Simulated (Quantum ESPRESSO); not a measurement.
## CoSi2: heat capacity C_V against temperature, fitted and tested on a withheld row

The database entry behind the starting cell differs from later determinations by our own check (0.1 to 0.3 % short, probably kX units), so it need not match the best structure at ambient conditions.

System: CoSi2, 1 Co and 2 Si in the cell, space group Fm-3m. Cell as run: a = 3.788, b = 3.788, c = 3.788 Å, angles 60.0, 60.0, 60.0°, 3 atoms. From the study “CoSi2 (Fm-3m): from the cell to the phonon bands”.

Method: DFT PBE, scalar-relativistic, plane waves, GBRV ultrasoft pseudopotentials (Quantum ESPRESSO 7.5). Settings shared by all rows: cutoff 45 Ry, 12×12×12 k-mesh, Marzari-Vanderbilt occupations, smearing width 0.02 Ry, 3×3×3 q-mesh, acoustic sum rule “crystal”, DOS mesh 15×15×15. This run has no spin polarisation, although Co can carry a moment. These are harmonic frequencies at zero temperature: anharmonic shifts and linewidths and thermal expansion are left out. The runs are without spin polarisation, although the cell has an odd electron count or an open d or f shell, so a magnetic state was not tested.

Harmonic thermodynamic functions per atom, summed over the density of states scaled to three modes an atom; melting is ignored.

The table, with one value held back:

| temperature (K) | heat capacity C_V (J/mol-atom/K) |
| --- | --- |
| 0 | 0.00 |
| 50 | 2.05 |
| 100 | 8.48 |
| 200 | 17.83 |
| 300 | 21.33 |
| 400 | 22.81 |
| 500 | 23.54 |
| 600 | 23.96 |
| 700 | 24.22 |
| 800 | 24.38 |
| 900 | 24.50 |
| 1000 | ? |

Fit the rows given and predict the heat capacity C_V at temperature = 1000 K.

**Law.** At high temperature the harmonic heat capacity approaches 3R as C_V = 3R (1 − Θ²/20T² + b/T⁴), a parabola in 1/T², with Θ the second-moment Debye temperature. Only rows above 0.85 × 3R are used. In symbols, C_V = c0 + c1 w + c2 w², w = 10⁴/T², with heat capacity C_V in J/mol-atom/K.

**Fit.** Least squares on 7 rows gives c0 = 24.9418, c1 = -36.2847 and c2 = 34.0427.

| temperature (K) | w | computed | fit | computed − fit |
| --- | --- | --- | --- | --- |
| 300 | 0.11111 | 21.33 | 21.330 | 0.000 |
| 400 | 0.0625 | 22.81 | 22.807 | 0.003 |
| 500 | 0.04 | 23.54 | 23.545 | -0.005 |
| 600 | 0.027778 | 23.96 | 23.960 | 0.000 |
| 700 | 0.020408 | 24.22 | 24.215 | 0.005 |
| 800 | 0.015625 | 24.38 | 24.383 | -0.003 |
| 900 | 0.012346 | 24.50 | 24.499 | 0.001 |

The intercept, 24.94, stands against 3R = 24.94 J/(mol K). From the linear term, Θ = √(−20 × 10⁴ c1 / c0) = 539 K.

**Prediction.** At temperature = 1000 K, w = 0.01, so the law predicts 24.582 J/mol-atom/K. The computed value is 24.58 J/mol-atom/K, within one unit of its last digit of the prediction. The row lies beyond the fitted rows, so this is an extrapolation. The miss is of the size of the rounding of the printed values.

Measured cost of this study's runs, whether or not they are used above (PBE, CoSi2, 3 atoms, k-mesh 12×12×12, cutoff 45 Ry, q-mesh 3×3×3), on shared hosts:

| program | run | hardware | wall time |
| --- | --- | --- | --- |
| Quantum ESPRESSO's ph.x | phonons by linear response | 4 MPI ranks of Arm Neoverse V1 | 74 min |
| Quantum ESPRESSO's matdyn.x | phonon density of states, Eliashberg function | 1 thread of Arm Neoverse V1 | 30 s |

Each time is that of one step. Some steps read the files of earlier runs, which need not all be listed here.

[Hosts, paths, dates, database ids (printed as entryN), source tags and the programs' standing remarks are cut or masked in the printed files.]
